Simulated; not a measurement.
# Predicting a coupling of MnO in P6_3mc, not its usual structure from a short series in isotropic strain

How does one exchange coupling of MnO in P6_3mc, not its usual structure follow strain? One row of the series is withheld as a test of the fit.

Main program and level: unnamed code; PBEsol with U = 4 eV on Mn d; plane-wave spin-polarised DFT, collinear, PAW, exchange couplings from one run's states; PAW set soft_1.

In doubt: couplings from runs with rigid moments are approximate, which bears on exchange couplings and what follows from them; warnings of the run leave room for a lower electronic state (in some of the runs), so energies may not be the lowest and differences between runs may mislead.

### 1. Starting point

Symmetry: P6_3mc, No. 186, hexagonal system. The conventional cell has a = 3.372 Å, b = 3.372 Å, c = 5.386 Å, α = 90.00°, β = 90.00°, γ = 120.00°. Nearest to Mn lie 4 O at 1.96 to 2.08 Å. Nearest to O lie 4 Mn at 1.96 to 2.08 Å. Farther neighbours and most contacts between anions are not listed.

### 2. The reference run

input.yaml reads:

```yaml
crystal:
  lattice:
    - [3.3717, 0.0, 0.0]
    - [-3.3717, 5.8399557078, 0.0]
    - [0.0, 0.0, 5.3855]
  atoms:
    - { symbol: Mn, position: [0.3333333333, 0.3333333334, 0.01096], spin: 3.9 }
    - { symbol: Mn, position: [0.3333333333, 0.8333333333, 0.01096], spin: -3.9 }
    - { symbol: Mn, position: [0.6666666667, 0.1666666666, 0.51096], spin: -3.9 }
    - { symbol: Mn, position: [0.6666666667, 0.6666666666, 0.51096], spin: 3.9 }
    - { symbol: O, position: [0.3333333333, 0.3333333334, 0.37547] }
    - { symbol: O, position: [0.3333333333, 0.8333333333, 0.37547] }
    - { symbol: O, position: [0.6666666667, 0.1666666666, 0.87547] }
    - { symbol: O, position: [0.6666666667, 0.6666666666, 0.87547] }
magnetization:
  spin_polarized: true
kpoints:
  mp_grid: { grid: [10, 5, 6] }
  band_path:
    path:
      - [0.0, 0.0, 0.0]
      - [-0.5, 0.5, 0.0]
      - [-0.5, 1.0, 0.0]
      - [0.0, 0.5, 0.0]
      - [0.0, 0.0, 0.0]
      - [0.0, 0.0, -0.5]
      - [-0.5, 0.5, -0.5]
    npoints: 11
hamiltonian:
  xc: pbesol
  hubbard:
    sites: [{ species: Mn, l: d, u_eff: 4.0, starting_ns: occupation_matrices }]
    projectors: ortho-atomic
  pseudopotentials: { kind: paw, paw: { folder: soft_1 }, xc_functional: pbe }
scf:
  occupations: { method: fermi_dirac, width: 0.05 }
  lower_state_search: "off"
output:
  write_bands: true
  eigenstates:
    nscf_kmesh: { grid: [10, 5, 6] }
    top_band: c84
    exchange_couplings: { magnetic: [{ species: Mn }], moments: rigid }
checkpoint:
  read: ground.run
```

Launch:

```console
$ dft run input.yaml --threads 4 --pin off --max-ram 8192MiB --backend cpu --events-out ev --progress --plain --runs-dir out
```

Numbers of over 12 decimals in the logs are rounded to 6 here.

What it wrote:

```text
[...]
k-point 1 ↑: bands = [... 38 lower, 8.1843, 8.3614, 8.4562, 8.5733, 10.0381, 12.8895, 13.4512, 13.6510, ... 14 higher]
  k-point 2 ↑: bands = [... 38 lower, 8.2071, 8.3903, 8.5047, 8.5694, 10.8936, 12.7052, 13.4177, 13.5494, ... 14 higher]
  k-point 71 ↓: bands = [... 38 lower, 7.4689, 7.4689, 8.1590, 8.1590, 13.1414, 13.1414, 13.3998, 13.3998, ... 14 higher]
Occupation matrices written to <dir>
[key lines of the parts left out:]
SCF converged after 12 iterations
Magnetization: 0.0000 μB (42.0000 up, 42.0000 down)
Free energy (F): -17714.629217 eV
Fermi energy:    9.212038 eV
```

Elapsed: 1.9 min, on 4 threads of Arm Neoverse V2, shared host; peak memory 1.6 GiB; 7.5 min of CPU time.

The state is antiferromagnetic, the couplings are taken by the formula for rigid moments, and E = −Σ J_ij e_i·e_j over ordered pairs of unit vectors. The series follows the Mn–Mn pairs at 3.32 Å that are the strongest in this run (other pairs at that distance have -9.64 to -9.64 meV and are not followed). The other runs scale the cell and the atoms with it by 1 + ε, without relaxing, and converge the same order anew.

### 3. The series

| strain ε (%) | J (meV) | mean-field temperature (K) | largest moment (μB) | cheapest rotation on the mesh | gap |
| --- | --- | --- | --- | --- | --- |
| -4 | -16.65 | 516 | 3.73 | not negative | open |
| -2 | -13.04 | 403 | 3.81 | not negative | open |
| -1 | -11.53 | 357 | 3.85 | not negative | open |
| 0 | -10.16 | 315 | 3.89 | not negative | open |
| +1 | ? | ? | ? | ? | ? |
| +2 | -7.829 | 245 | 3.96 | not negative | open |
| +4 | -5.988 | 188 | 4.03 | not negative | open |

The cheapest rotation is the lowest energy of a small turn of the moments; a negative one marks a state that is not the lowest by its couplings. Wanted: J at strain ε = +1 %.

### 4. The fit

J is a net of several terms, and no law is assured; as a first guess try a power of the distance, |J| ∝ d^(−n), a straight line of ln|J| against ln(1 + ε): ln|J| = a + b ln(1 + ε), with n = −b.

| x = ln(1 + ε) | y = ln\|J\| | x − x̄ | y − ȳ | fit |
| --- | --- | --- | --- | --- |
| -0.04082 | 2.812 | -0.0388 | 0.481 | 2.828 |
| -0.02020 | 2.568 | -0.0182 | 0.236 | 2.565 |
| -0.01005 | 2.445 | -0.00804 | 0.113 | 2.435 |
| 0 | 2.318 | 0.00201 | -0.0134 | 2.306 |
| 0.01980 | 2.058 | 0.0218 | -0.274 | 2.053 |
| 0.03922 | 1.790 | 0.0412 | -0.542 | 1.805 |

With x̄ = -0.002009 and ȳ = 2.332, least squares gives b = Σ(x − x̄)(y − ȳ)/Σ(x − x̄)² = -12.79 and a = ȳ − b x̄ = 2.306. At x = 0.009950 the line gives y = 2.179, so J = -8.84 meV.

### 5. Summary of results

```
J predicted by the fit                     : -8.84 meV
J of the withheld run                      : -8.92 meV
mean-field temperature of the withheld run : 278 K
largest moment of the withheld run         : 3.93 μB
its cheapest rotation and gap              : not negative, open
```

**Reading.** The fit predicts -8.84 meV, and the withheld run gave -8.92 meV: a miss of under 1 %. The line holds the rows used within 2 % of J. In 4 of the 7 runs the program gave no Tyablikov temperature (mean unsettled). At constrained moments the reference run gives -9.55 meV for these pairs.

What this leaves open: Computed site moments are counted inside spheres whose size follows the cell. Couplings at rigid moments can miss size and sign. Atoms were strained with the cell and not relaxed. Temperatures are mean-field values for classical spins, which lie above the model's own transition. Against total energies, these couplings put the other orders at 36 meV («antiferro +−», self-consistent 33), 43 meV («antiferro q=(0,1/2,0) +−+−», self-consistent 39), 96 meV («antiferro q=(0,0,1/2) +−+−», self-consistent 90) and 155 meV («ferro ++», self-consistent 146) a magnetic atom above «antiferro q=(0,1/2,0) +−−+» (free energies at a smearing of 0.05 eV; pairs out to 8.3 Å, the last 1 Å of which moves the sums by up to 0.087 meV; q in fractions of the reciprocal vectors of the smallest cell). The cell is a database entry; whether it is the phase that this substance takes at low temperature was not checked, so the results belong to this structure alone. The program's own search for lower states was off in the run that this rests on.

[Logs and program files are shortened in this print: banners, set-up blocks, solver, clock and traceback lines can be left out without a mark of their own.]

[Logs are printed without paths, hosts, clocks, repeated set-up lines and the standing remarks that a program may print on its own settings, such as how far it seeks lower states.]

[Hosts, paths, dates, database ids (printed as entryN), source tags and the programs' standing remarks are cut or masked in the printed files.]

[Where a cell is said to come from a database of computed structures, the database is the Materials Project.]
